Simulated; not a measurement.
**BaZrS3 (Pnma): band gap by G0W0 on HSE06**

The structure is orthorhombic, space group Pnma (No. 62). Conventional cell: a = 7.054 Å, b = 9.974 Å, c = 7.061 Å, α = 90.00°, β = 90.00°, γ = 90.00°. Ba has 10 S at 3.14 to 3.96 Å nearest. Nearest to Zr lie 6 S at 2.54 to 2.55 Å. Nearest to S lie 2 Zr at 2.54 Å and 4 Ba at 3.14 to 3.96 Å. Nearest to S lie 2 Zr at 2.55 Å and 3 Ba at 3.15 to 3.44 Å. Farther neighbours and most contacts between anions are not listed.

```
method                                            : G0W0 on HSE06, plane waves, PAW (and 1 further level or step)
program                                           : unnamed code
settings of one run                               : cutoff 420 eV, 2×2×2 k-mesh, default PAW, empty bands 689, screening cutoff 72 eV, screening contour deformation, QP bands (v2, c2)
cost                                              : 2 runs, 65 s in all on 1 × NVIDIA GB200 with 32 threads of Arm Neoverse V2, shared host (the runs of this entry)
notes                                             : In doubt: masses and optical values from hybrid runs of this build are listed as unsure (in some of the runs), which bears on the screening that GW takes from such a start. Geometry: measured lattice cell, ions relaxed with PBE; the structure entry is the Materials Project’s. Limits: no spin-orbit coupling. No second run with other bands and screening cutoff is shown, so the distance to the basis limit is not known. On another start, G0W0@PBE runs of this series (2×2×2 mesh, soft_2 PAW; not shown as steps) give 1.707 eV with 323 bands and 36 eV, 1.706 eV with 769 bands and 72 eV and 1.793 eV with 1562 bands and 120 eV. [rest of the remark cut]
HSE06 gap over mesh and listed points             : 1.777 eV, direct, at k = Γ
G0W0@HSE06 gap over all 8 irreducible mesh points : 1.987 eV, direct, at k = Γ
GW settings                                       : 2×2×2 mesh, 689 empty bands, screening to 72 eV
known limits                                      : finite bands, screening cutoff and k mesh; no spin-orbit coupling in G0W0
```

Over all 8 irreducible mesh points the G0W0 gap is 1.987 eV, direct, at k = Γ. The HSE06 gap of this run on the mesh is 1.777 eV. The two states that bound the G0W0 gap lie that far apart at the start, so the correction of the gap is 1.987 − 1.777 = +0.210 eV. The valence state moves by 7.028 − 6.893 = +0.135 eV and the conduction state by 9.015 − 8.670 = +0.345 eV, on the run's own scale; how far single levels stand from their limit in bands is not shown.

[Paths, hosts, dates, memory and timing lines, banners, echoed tables and standing remarks are left out of the program output.]

[Logs are printed without paths, hosts, clocks, repeated set-up lines and the standing remarks that a program may print on its own settings, such as how far it seeks lower states.]

[Runs of the session that timed out or met a known fault of the program may be left out.]

[Cells called generated may have been cut or substituted from an entry of the Crystallography Open Database or the Materials Project.]

[Hosts, paths, dates, database ids (printed as entryN), source tags and the programs' standing remarks are cut or masked in the printed files.]
